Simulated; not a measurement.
# The vacancy V_O in YVO4 (I4_1/amd) at charge +1

One charge state (+1) of a vacancy in YVO4 (I4_1/amd), run in a cell of 24 host atoms with 1 O taken out.

Method: plane-wave PAW DFT, PBEsol; relaxation and single points of a defect supercell at fixed charge in a uniform background.

## (1) The starting structure

The cell holds 23 atoms: 4 Y, 4 V and 15 O. Its edges and angles: a = 7.108 Å, b = 7.108 Å, c = 6.240 Å, α = 90.0°, β = 90.0°, γ = 90.0°. It derives from YVO4 (space group I4_1/amd). Nearest the centre at fractional (0.185, 0.500, 0.575): V7 at 1.71 Å, Y2 at 2.29 Å, Y3 at 2.42 Å, O15 at 2.62 Å, O20 at 2.67 Å, O22 at 2.86 Å, O16 at 2.86 Å, O10 at 3.03 Å. The cell carries charge +1.

Known beforehand: the electronic dielectric constant, (4.01, 4.01, 4.89), and the static one, (9.78, 9.78, 15.47), from a response run on this crystal (DFPT, PBEsol) at that run's own cell.

The cell's shortest repeat is 6.2 Å.

The run is spin-polarised, with the moment locked to 1 μB.

## (2) Relaxation, PBEsol

Each atom starts 0.05 Å or so off its site in a random direction: a symmetric start keeps its symmetry, and would miss off-centre moves and Jahn–Teller distortions. Forces are taken at one point at (¼, ¼, ¼). The cell holds 1 electron fewer than the neutral one, with a uniform background that keeps it neutral on the whole. The electron count is odd, so at least one spin is unpaired; this run locks the moment at 1 μB.

qp1_M1.relax/input.yaml reads:

```yaml
crystal:
  lattice:
    - [7.10835793, 0.0, 0.0]
    - [0.0, 7.10835793, 0.0]
    - [0.0, 0.0, 6.23950391]
  atoms:
    - { symbol: "Y", position: [0.0, 0.0, 0.0] }
    - { symbol: "Y", position: [0.5, 0.5, 0.5] }
    - { symbol: "Y", position: [0.0, 0.5, 0.25] }
    - { symbol: "Y", position: [0.5, 0.0, 0.75] }
    - { symbol: V, position: [0.0, 0.0, 0.5] }
    - { symbol: V, position: [0.5, 0.5, 0.0] }
    - { symbol: V, position: [0.0, 0.5, 0.75] }
    - { symbol: V, position: [0.5, 0.0, 0.25] }
    - { symbol: O, position: [0.18462198, 0.5, 0.57520486] }
    - { symbol: O, position: [0.68462198, 0.0, 0.07520486] }
    - { symbol: O, position: [0.0, 0.18462198, 0.32520486] }
    - { symbol: O, position: [0.5, 0.68462198, 0.82520486] }
    - { symbol: O, position: [0.0, 0.81537802, 0.32520486] }
    - { symbol: O, position: [0.5, 0.31537802, 0.82520486] }
    - { symbol: O, position: [0.31537802, 0.0, 0.07520486] }
    - { symbol: O, position: [0.81537802, 0.5, 0.57520486] }
    - { symbol: O, position: [0.0, 0.68462198, 0.92479514] }
    - { symbol: O, position: [0.5, 0.18462198, 0.42479514] }
    - { symbol: O, position: [0.18462198, 0.0, 0.67479514] }
    - { symbol: O, position: [0.68462198, 0.5, 0.17479514] }
    - { symbol: O, position: [0.31537802, 0.5, 0.17479514] }
    - { symbol: O, position: [0.81537802, 0.0, 0.67479514] }
    - { symbol: O, position: [0.0, 0.31537802, 0.92479514] }
    - { symbol: O, position: [0.5, 0.81537802, 0.42479514] }
  supercell: [1, 1, 1]
  defects: [{ vacancy: 8 }]
total_charge: 1
basis:
  ecutwfc: 420
  xc_grid: 2
hamiltonian:
  xc: pbesol
  pseudopotentials: { kind: paw, paw: { folder: soft_1 }, xc_functional: pbe }
kpoints:
  mp_grid: { grid: [1, 1, 1], shift: [0.25, 0.25, 0.25] }
magnetization:
  spin_polarized: true
  initial_magnetization: 1
  spin_locking: { lock_magnetization: hard }
scf:
  occupations: { method: fixed }
  max_iter: 60
output:
  forces: true
  charged_corrections: { epsilon: [4.01, 4.01, 4.89], static_epsilon: [9.78, 9.78, 15.47] }
relax:
  f_tol: 0.02
  max_steps: 80
  random_displacement: { amplitude: 0.05, seed: 9417 }
checkpoint:
  write: "../qp1_M1.relax.run"
  compress: false
  write_wavefunctions: true
  write_every: 100000
```

Command:

```console
dft run input.yaml --threads 4 --pin off --max-ram 15073MiB --backend cpu --events-out ev --progress --plain --runs-dir out
```

Numbers of over 12 decimals in the logs are rounded to 6 here.

Output:

```text
[... repeated set-up lines and file paths are left out, and long positions are rounded to six places ...]
Engine: dft, x86_64-unknown-linux-gnu
Pseudopotentials: kind: paw
Pseudopotential: Y, paw, valence charge 11, recommended cutoff 420 eV (normal), soft_1/Y.paw
Pseudopotential: V, paw, valence charge 13, recommended cutoff 420 eV (normal), soft_1/V.paw
Pseudopotential: O, paw, valence charge 6, recommended cutoff 420 eV (normal), soft_1/O.paw
Functional definition: PBEsol
  exchange = pbesol_x
  correlation = pbesol_c
Crystal: 23 atoms, lattice volume = 315.274 Å³
Basis set: ecut = 420 eV, 6121 PW (Γ), exchange–correlation on 96×96×90 points (8 copies of the dense FFT grid, shifted against one another)
Bands: 116, of which v1, the nominal top of the filled ones, is band 93 counted from 1 (92 counted from 0)
Symmetry: 1 space group operations
k-points: 1
Non-local potential: Y, projectors of the file, l = 0: 3, l = 1: 2, l = 2: 2, l = 3: 1
Non-local potential: V, projectors of the file, l = 0: 3, l = 1: 2, l = 2: 3, l = 3: 1
Non-local potential: O, projectors of the file, l = 0: 2, l = 1: 2, l = 2: 1
PAW form: soft (Blöchl's): semilocal exchange-correlation on the pseudo side does not see the compensation charge
PAW frozen core: Y, regenerated for the run's functional, and the local potential with it (the file was generated under x = pbe(κ = 0.804, μ = 0.219515), c = pbe(β = 0.066725))
PAW frozen core: V, regenerated for the run's functional, and the local potential with it (the file was generated under x = pbe(κ = 0.804, μ = 0.219515), c = pbe(β = 0.066725))
PAW frozen core: O, regenerated for the run's functional, and the local potential with it (the file was generated under x = pbe(κ = 0.804, μ = 0.219515), c = pbe(β = 0.066725))
PAW one-centre angular grid: Y, 590 points (default); XC on 64 Gauss nodes
PAW one-centre angular grid: V, 590 points (default); XC on 64 Gauss nodes
PAW one-centre angular grid: O, 110 points (default); XC on 64 Gauss nodes
Initial density: superposition of atomic densities (chi_scale 0.1, normalization cell, long waves kept (reshape's long-wave potential 0.12 eV rms))
Starting moments: Σ|m| = 1 μB on 23 of 23 sites
Initial wavefunctions: pseudopotential atomic-orbital guess
Functional: x = pbesol(κ = 0.804, μ = 0.123457), c = pbesol(β = 0.046)
SCF iter   1: F=—  HF=-35176.295292 eV  |F-HF|=—  |Δ(HF+E_count)|=         —  Δρ=4.13e-2 (↑4.13e-2 ↓3.44e-2)  dr2=2.12e1  dr2_m=3.25e-1  M=1.000 μB ∫|m|=1.057 μB  β_m=0.30  ethr=3.10e-3  ⟨swp⟩=3.0  Hψ=636  notcnv=0  defer=32
preconditioner: auto → Resta (q_TF=auto, 2.496 Å⁻¹)  ε∞=5.2  [insulator: Δε(μ)=0.701 eV  Ē_g=12.319 eV  n_scr=80 (ndim 8)  ℏωp=25.2 eV  f_vac=0.000  ε∞_Penn≈5.2]
spin=Collinear: Resta preconditioning applied to the charge; magnetization (m = ρ↑ − ρ↓) channel mixes plain (no charge-response kernel on spin).
SCF iter   2: F=—  HF=-35174.139619 eV  |F-HF|=—  |Δ(HF+E_count)|=    2.16e0  Δρ=2.59e-2 (↑2.14e-2 ↓2.59e-2)  dr2=8.10e0  dr2_m=1.13e-1  M=1.000 μB ∫|m|=1.048 μB  β_m=0.33  ethr=3.10e-3  ⟨swp⟩=3.0  Hψ=450  notcnv=0  defer=33
SCF iter   3: F=—  HF=-35173.167737 eV  |F-HF|=—  |Δ(HF+E_count)|=   9.72e-1  Δρ=1.75e-2 (↑1.75e-2 ↓1.55e-2)  dr2=3.86e0  dr2_m=9.25e-2  M=1.000 μB ∫|m|=1.066 μB  β_m=0.38  ethr=3.10e-3  ⟨swp⟩=2.5  Hψ=285  notcnv=0  defer=34
SCF iter   4: F=—  HF=-35172.385639 eV  |F-HF|=—  |Δ(HF+E_count)|=   7.82e-1  Δρ=6.40e-3 (↑6.17e-3 ↓6.40e-3)  dr2=6.35e-1  dr2_m=7.21e-3  M=1.000 μB ∫|m|=1.114 μB  β_m=0.47  ethr=2.09e-3  ⟨swp⟩=2.5  Hψ=368  notcnv=0  defer=36
SCF iter   5: F=—  HF=-35172.329834 eV  |F-HF|=—  |Δ(HF+E_count)|=   5.58e-2  Δρ=4.02e-3 (↑4.02e-3 ↓3.69e-3)  dr2=2.30e-1  dr2_m=1.54e-3  M=1.000 μB ∫|m|=1.158 μB  β_m=0.48  ethr=3.43e-4  ⟨swp⟩=2.5  Hψ=363  notcnv=0  defer=42
SCF iter   6: F=—  HF=-35172.335158 eV  |F-HF|=—  |Δ(HF+E_count)|=   5.32e-3  Δρ=1.92e-3 (↑1.92e-3 ↓1.83e-3)  dr2=4.64e-2  dr2_m=7.09e-4  M=1.000 μB ∫|m|=1.178 μB  β_m=0.55  ethr=1.24e-4  ⟨swp⟩=2.0  Hψ=274  notcnv=0  defer=42
SCF iter   7: F=—  HF=-35172.344386 eV  |F-HF|=—  |Δ(HF+E_count)|=   9.23e-3  Δρ=1.14e-3 (↑1.14e-3 ↓1.12e-3)  dr2=1.69e-2  dr2_m=1.03e-4  M=1.000 μB ∫|m|=1.189 μB  β_m=0.49  ethr=2.51e-5  ⟨swp⟩=2.5  Hψ=292  notcnv=0  defer=43
SCF iter   8: F=—  HF=-35172.345869 eV  |F-HF|=—  |Δ(HF+E_count)|=   1.48e-3  Δρ=5.08e-4 (↑5.08e-4 ↓4.81e-4)  dr2=3.32e-3  dr2_m=2.03e-5  M=1.000 μB ∫|m|=1.193 μB  β_m=0.53  ethr=9.13e-6  ⟨swp⟩=2.0  Hψ=291  notcnv=0  defer=43
SCF iter   9: F=—  HF=-35172.347278 eV  |F-HF|=—  |Δ(HF+E_count)|=   1.41e-3  Δρ=2.95e-4 (↑2.95e-4 ↓2.64e-4)  dr2=1.13e-3  dr2_m=6.20e-6  M=1.000 μB ∫|m|=1.195 μB  β_m=0.60  ethr=1.79e-6  ⟨swp⟩=2.5  Hψ=413  notcnv=0  defer=43
SCF iter  10: F=—  HF=-35172.347815 eV  |F-HF|=—  |Δ(HF+E_count)|=   5.37e-4  Δρ=8.15e-5 (↑8.15e-5 ↓7.90e-5)  dr2=8.54e-5  dr2_m=5.26e-7  M=1.000 μB ∫|m|=1.196 μB  β_m=0.60  ethr=6.11e-7  ⟨swp⟩=2.0  Hψ=291  notcnv=0  defer=43
SCF iter  11: F=—  HF=-35172.347863 eV  |F-HF|=—  |Δ(HF+E_count)|=   4.74e-5  Δρ=9.19e-5 (↑9.19e-5 ↓9.00e-5)  dr2=1.21e-4  dr2_m=1.81e-7  M=1.000 μB ∫|m|=1.196 μB  β_m=0.60  ethr=4.61e-8  ⟨swp⟩=2.0  Hψ=362  notcnv=0  defer=43
SCF iter  12: F=—  HF=-35172.347854 eV  |F-HF|=—  |Δ(HF+E_count)|=   8.25e-6  Δρ=2.88e-5 (↑2.81e-5 ↓2.88e-5)  dr2=1.02e-5  dr2_m=1.56e-7  M=1.000 μB ∫|m|=1.196 μB  β_m=0.69  ethr=4.61e-8  ⟨swp⟩=2.0  Hψ=352  notcnv=0  defer=43
SCF iter  13: F=-35172.347858 eV  HF=-35172.347862 eV  |F-HF|=3.48e-6  |Δ(HF+E_count)|=   7.49e-6  Δρ=2.29e-5 (↑2.29e-5 ↓2.15e-5)  dr2=6.26e-6  dr2_m=3.56e-8  M=1.000 μB ∫|m|=1.196 μB  ethr=5.41e-9  ⟨swp⟩=3.0  Hψ=609  notcnv=0
SCF 1 converged in 13 iterations: F = -35172.347858 eV  dr2 = 6.26e-6
  greatest PAW one-centre occupation: 1.000 electrons in one spin orbital (limit 2), on the V atom at site 4 (counted from 0), in its partial waves of l = 0
relax step   1: F+E_penalty+E_count = -35172.34785826 eV  Δ(F+E_penalty+E_count) = +0.000e0 eV  max|allowed force component| = 2.272e0 eV/Å  Δτ_max = 0.0000 Å  (13 SCF iters, dr2 threshold 1.00e-5 eV, accepted)
[... the SCF cycles and remarks between the steps are left out from here to the last step ...]
relax step   2: F+E_penalty+E_count = -35173.19712044 eV  Δ(F+E_penalty+E_count) = -8.493e-1 eV  max|allowed force component| = 1.234e0 eV/Å  Δτ_max = 0.1982 Å  (9 SCF iters, dr2 threshold 1.00e-4 eV, accepted)
relax step   3: F+E_penalty+E_count = -35173.32396632 eV  Δ(F+E_penalty+E_count) = -1.268e-1 eV  max|allowed force component| = 5.759e-1 eV/Å  Δτ_max = 0.1185 Å  (8 SCF iters, dr2 threshold 9.52e-5 eV, accepted)
relax step   4: F+E_penalty+E_count = -35173.36135157 eV  Δ(F+E_penalty+E_count) = -3.739e-2 eV  max|allowed force component| = 8.696e-2 eV/Å  Δτ_max = 0.0841 Å  (7 SCF iters, dr2 threshold 7.22e-5 eV, accepted)
relax step   5: F+E_penalty+E_count = -35173.36254587 eV  Δ(F+E_penalty+E_count) = -1.194e-3 eV  max|allowed force component| = 4.569e-2 eV/Å  Δτ_max = 0.0246 Å  (8 SCF iters, dr2 threshold 4.73e-7 eV, accepted)
relax step   6: F+E_penalty+E_count = -35173.36299188 eV  Δ(F+E_penalty+E_count) = -4.460e-4 eV  max|allowed force component| = 2.600e-2 eV/Å  Δτ_max = 0.0115 Å  (8 SCF iters, accepted)
SCF iter   1: F=—  HF=-35173.362901 eV  |F-HF|=—  |Δ(HF+E_count)|=         —  Δρ=1.49e-4 (↑1.49e-4 ↓1.44e-4)  dr2=1.83e-4  dr2_m=3.31e-6  M=1.000 μB ∫|m|=1.183 μB  β_m=0.30  ethr=1.18e-6  ⟨swp⟩=4.0  Hψ=442  notcnv=0  defer=43
SCF iter   2: F=—  HF=-35173.362887 eV  |F-HF|=—  |Δ(HF+E_count)|=   1.40e-5  Δρ=1.01e-4 (↑1.01e-4 ↓9.81e-5)  dr2=7.20e-5  dr2_m=1.76e-6  M=1.000 μB ∫|m|=1.183 μB  β_m=0.48  ethr=9.89e-8  ⟨swp⟩=1.0  Hψ=248  notcnv=0  defer=34
SCF iter   3: F=—  HF=-35173.363187 eV  |F-HF|=—  |Δ(HF+E_count)|=   3.00e-4  Δρ=5.99e-5 (↑5.99e-5 ↓5.59e-5)  dr2=4.05e-5  dr2_m=3.51e-7  M=1.000 μB ∫|m|=1.183 μB  β_m=0.46  ethr=3.89e-8  ⟨swp⟩=2.0  Hψ=331  notcnv=0  defer=34
SCF iter   4: F=—  HF=-35173.363182 eV  |F-HF|=—  |Δ(HF+E_count)|=   4.27e-6  Δρ=2.07e-5 (↑2.07e-5 ↓1.92e-5)  dr2=4.99e-6  dr2_m=3.20e-8  M=1.000 μB ∫|m|=1.183 μB  β_m=0.41  ethr=2.19e-8  ⟨swp⟩=2.0  Hψ=277  notcnv=0  defer=34
SCF iter   5: F=—  HF=-35173.363182 eV  |F-HF|=—  |Δ(HF+E_count)|=   3.92e-7  Δρ=8.40e-6 (↑8.40e-6 ↓7.69e-6)  dr2=5.16e-7  dr2_m=1.23e-8  M=1.000 μB ∫|m|=1.183 μB  β_m=0.66  ethr=2.70e-9  ⟨swp⟩=2.0  Hψ=279  notcnv=0  defer=34
SCF iter   6: F=-35173.363182 eV  HF=-35173.363182 eV  |F-HF|=3.20e-8  |Δ(HF+E_count)|=   1.07e-7  Δρ=2.58e-6 (↑2.58e-6 ↓2.37e-6)  dr2=7.62e-8  dr2_m=6.24e-10  M=1.000 μB ∫|m|=1.183 μB  ethr=5.41e-11  ⟨swp⟩=2.0  Hψ=760  notcnv=0
SCF 7 converged in 6 iterations: F = -35173.363182 eV  dr2 = 7.62e-8
relax step   7: F+E_penalty+E_count = -35173.36318217 eV  Δ(F+E_penalty+E_count) = -1.903e-4 eV  max|allowed force component| = 2.386e-3 eV/Å  Δτ_max = 0.0041 Å  (6 SCF iters, accepted)
NSCF: frozen V_eff on 1 k-points
the band table was solved once a step of the walk had ended and its energy, with any forces and stress, was formed, with the checks that follow a solve (1106 applications of the Hamiltonian). They found nothing against the state; [...]
SCF converged after 6 iterations
Stability checked in part: among states of this total moment the steps that led to this state did not find it unstable. No probe was made; neither looks for a lower state of another moment (fixed_total_moment; see scf.lower_state_search)
Magnetization: 1.0000 μB (93.0000 up, 92.0000 down)
Absolute magnetization: 1.1839 μB (∫|ρ↑−ρ↓|, with the PAW one-centre terms)
Spin contamination: 0.0063 ħ² per cell (⟨S²⟩ above its minimum at these occupations)
Per-site moments (μB) at R_I (Å): [(0.000177104, 0.944390), (0.00364361, 0.928098), (0.00628873, 0.930062), [... 20 left out ...]
Free energy (F): -35173.363182 eV
Harris-Foulkes:  -35173.363182 eV  (|F-HF|=3.20e-8)
Internal energy: -35173.363182 eV  (E = F + TS)
E sigma→0 (E₀):  -35173.363182 eV
Fermi energy:    7.399794 (↑ 7.399794, ↓ 6.078487) eV
--- Per-component energies (eV) ---
  E_band       = -1725.280659
  E_kinetic    = 4944.676767
  E_local      = -14781.069097  (includes V_loc(G=0)·N_el)
  E_nonlocal   = 1216.170976
  E_hartree    = 5640.242892
  E_xc         = -2218.016275
  E_vxc        = -2749.284843  (∫ρ·V_xc dr)
  E_paw        = -17792.544826  (= ΣΔE_a)
  E_vpaw       = -1636.270484  (= ΣTr[D̂ρ^β])
  E_aug_tail   = 0.016618  (compensation charges beyond the density's cutoff)
  E_ewald      = -12184.563364
  E_core_change = 1.723129  (= ΣΔE_core)
  E_smearing   = -0.000000  (= −TS)
  E_closure    = -0.000000  (closes the sum)
  E_deformation_potential = 16.154102  (in the stress; not in F)
  Σ components = -35173.363182   (vs F -35173.363182, Δ=0.00e0)
--- Forces (eV/Å), atoms counted from 1 ---
  atom   1  Y     -0.00076957    -0.00238862    -0.00039007
  atom   2  Y      0.00010447    -0.00120624    -0.00055129
  atom   3  Y      0.00013890    -0.00017164     0.00180992
  atom   4  Y      0.00030642     0.00178980    -0.00161359
  atom   5  V      0.00190556    -0.00008076    -0.00029676
  atom   6  V      0.00074084    -0.00015474    -0.00219262
  atom   7  V     -0.00081678    -0.00093121     0.00126292
  atom   8  V      0.00011988    -0.00063978    -0.00000769
  atom   9  O     -0.00032989    -0.00020896    -0.00010653
  atom  10  O      0.00004264    -0.00031998     0.00071415
  atom  11  O     -0.00018999     0.00013007     0.00126389
  atom  12  O      0.00031079     0.00102954    -0.00016835
  atom  13  O      0.00036323     0.00030560     0.00083519
  atom  14  O      0.00083145    -0.00057105     0.00004798
  atom  15  O      0.00087784     0.00085690    -0.00137836
  atom  16  O     -0.00068881     0.00045335    -0.00070770
  atom  17  O      0.00008391     0.00074309     0.00200881
  atom  18  O     -0.00185489    -0.00032280    -0.00044871
  atom  19  O     -0.00136392    -0.00045886    -0.00021880
  atom  20  O     -0.00009842     0.00084186     0.00137720
  atom  21  O     -0.00050736     0.00086738     0.00041929
  atom  22  O      0.00075906     0.00058721    -0.00124349
  atom  23  O      0.00001957    -0.00022135    -0.00041182
  max |Σ_I F_I| component: 7.12e-5 eV/Å
--- Charged-cell corrections in eV (Makov–Payne, q = +1.000 e, ε = [9.780, 9.780, 15.470]) ---
  F (periodic)     = -35173.363182  (uncorrected; the corrections below are reported, never added to it)
  E_corr1          = +0.251641  (monopole, q²α_M/2ε̄L, of the cell on which ε is isotropic)
  F Makov-Payne    = -35173.111541  (F + E_corr1; no measured alignment; for a localised charge, not one spread in a band: unchecked)
  no potential alignment in this run, which stands beside a crystal: run the host's input off dft write-host-input, and read the two finished runs by dft place-levels (neither reads a slab, a wire or a sheet, whose cell leaves a vacuum)
--- Band table (eV) ---
  k-point 0 ↑: bands = ["-57.5885", "-57.2886", "-56.9684", "-56.8981", [... 108 left out ...] "11.8788", "13.0165", "13.0664", "13.2466"]
  k-point 0 ↓: bands = ["-57.2823", "-56.9657", "-56.9343", "-56.8976", [... 108 left out ...] "11.9699", "13.0642", "13.1880", "13.2939"]
--- Relaxed structure (7 steps of the walk, 7 accepted, 0 SCFs on fresh bases) ---
  F+E_penalty+E_count = -35173.36318217 eV   max|allowed force component| = 2.386e-3 eV/Å
  atoms:
    - { symbol: Y, position: [0.005618, -4.597501498016074e-5, 0.001862] }
    - { symbol: Y, position: [0.516820, 0.500123, 0.499044] }
    - { symbol: Y, position: [-0.012737, 0.499968, 0.227257] }
    - { symbol: Y, position: [0.503262, -8.393784924994767e-5, 0.752005] }
    - { symbol: V, position: [0.004974, 0.000287, 0.500059] }
    - { symbol: V, position: [0.479162, 0.499675, 0.003422] }
    - { symbol: V, position: [-0.005286, 0.500654, 0.749245] }
    - { symbol: V, position: [0.505734, 0.000261, 0.252288] }
    - { symbol: O, position: [0.689606, 0.001158, 0.075442] }
    - { symbol: O, position: [0.008217, 0.189543, 0.327985] }
    - { symbol: O, position: [0.477513, 0.680650, 0.824172] }
    - { symbol: O, position: [0.007775, 0.811878, 0.326553] }
    - { symbol: O, position: [0.478031, 0.319697, 0.822063] }
    - { symbol: O, position: [0.320649, 7.328054753490702e-5, 0.078187] }
    - { symbol: O, position: [0.829712, 0.500222, 0.553478] }
    - { symbol: O, position: [0.001287, 0.685056, 0.916471] }
    - { symbol: O, position: [0.505899, 0.185809, 0.428102] }
    - { symbol: O, position: [0.187141, -0.000945, 0.678026] }
    - { symbol: O, position: [0.675385, 0.499913, 0.161402] }
    - { symbol: O, position: [0.307708, 0.499471, 0.202681] }
    - { symbol: O, position: [0.819986, -0.000373, 0.673125] }
    - { symbol: O, position: [0.003859, 0.315911, 0.915386] }
    - { symbol: O, position: [0.506253, 0.813711, 0.425989] }
```

Elapsed: 14 s, on 4 threads of Intel Xeon Platinum 8488C (Sapphire Rapids), shared host; peak memory 0.79 GiB; 51 s of CPU time.

Relaxation path:

| step | energy less that of the first step (eV) | largest force component (eV/Å) |
| --- | --- | --- |
| 1 | 0.0000 | 2.2723 |
| 2 | -0.8493 | 1.2343 |
| 3 | -0.9761 | 0.5759 |
| 4 | -1.0135 | 0.0870 |
| 5 | -1.0147 | 0.0457 |
| 6 | -1.0151 | 0.0260 |
| 7 | -1.0153 | 0.0024 |

The atoms that moved most (Å, from the sites as typed, ahead of the random displacement, the mean shift of all atoms taken out):

| atom | dx | dy | dz | length |
| --- | --- | --- | --- | --- |
| O20 | -0.055 | -0.005 | 0.182 | 0.190 |
| O11 | -0.160 | -0.029 | 0.002 | 0.163 |
| O15 | 0.102 | 0.001 | -0.127 | 0.163 |
| Y3 | -0.091 | -0.001 | -0.134 | 0.162 |
| O13 | -0.157 | 0.030 | -0.011 | 0.160 |
| V6 | -0.148 | -0.003 | 0.030 | 0.151 |
| Y2 | 0.119 | 0.000 | 0.002 | 0.119 |
| O19 | -0.066 | -0.001 | -0.075 | 0.100 |

The relaxed structure:

```xyz
23
Lattice="7.1084 0.0000 0.0000 0.0000 7.1084 0.0000 0.0000 0.0000 6.2395" Properties=species:S:1:pos:R:3 pbc="T T T"
Y     0.0399   -0.0003    0.0116
Y     3.6737    3.5551    3.1138
Y    -0.0905    3.5540    1.4180
Y     3.5774   -0.0006    4.6921
V     0.0354    0.0020    3.1201
V     3.4061    3.5519    0.0214
V    -0.0376    3.5588    4.6749
V     3.5949    0.0019    1.5742
O     4.9020    0.0082    0.4707
O     0.0584    1.3473    2.0465
O     3.3943    4.8383    5.1424
O     0.0553    5.7711    2.0375
O     3.3980    2.2725    5.1293
O     2.2793    0.0005    0.4879
O     5.8979    3.5558    3.4534
O     0.0091    4.8696    5.7183
O     3.5961    1.3208    2.6711
O     1.3303   -0.0067    4.2305
O     4.8009    3.5536    1.0071
O     2.1873    3.5504    1.2646
O     5.8288   -0.0026    4.2000
O     0.0274    2.2456    5.7116
O     3.5986    5.7841    2.6580
```

The largest force component ends at 0.0024 eV/Å, within the tolerance of 0.02 eV/Å. The energy fell by 1.02 eV, counted from the randomly displaced start.

Neighbours of the ideal centre at the end:

| atom | distance (Å) |
| --- | --- |
| V7 | 1.733 |
| Y2 | 2.409 |
| O20 | 2.484 |
| O15 | 2.526 |
| Y3 | 2.585 |
| O22 | 2.805 |
| O16 | 2.822 |
| O13 | 2.892 |
| O11 | 2.898 |

[end of part 1 of 2]

[Logs are printed without paths, hosts, clocks, repeated set-up lines and the standing remarks that a program may print on its own settings, such as how far it seeks lower states.]

[Hosts, paths, dates, database ids (printed as entryN), source tags and the programs' standing remarks are cut or masked in the printed files.]

[A defect's name tells the site on which it was built; relaxed atoms can leave that site.]

[For some hosts the program warned that the k-mesh of the response run may be too coarse for force constants and the static dielectric constant; such warnings are not shown here.]
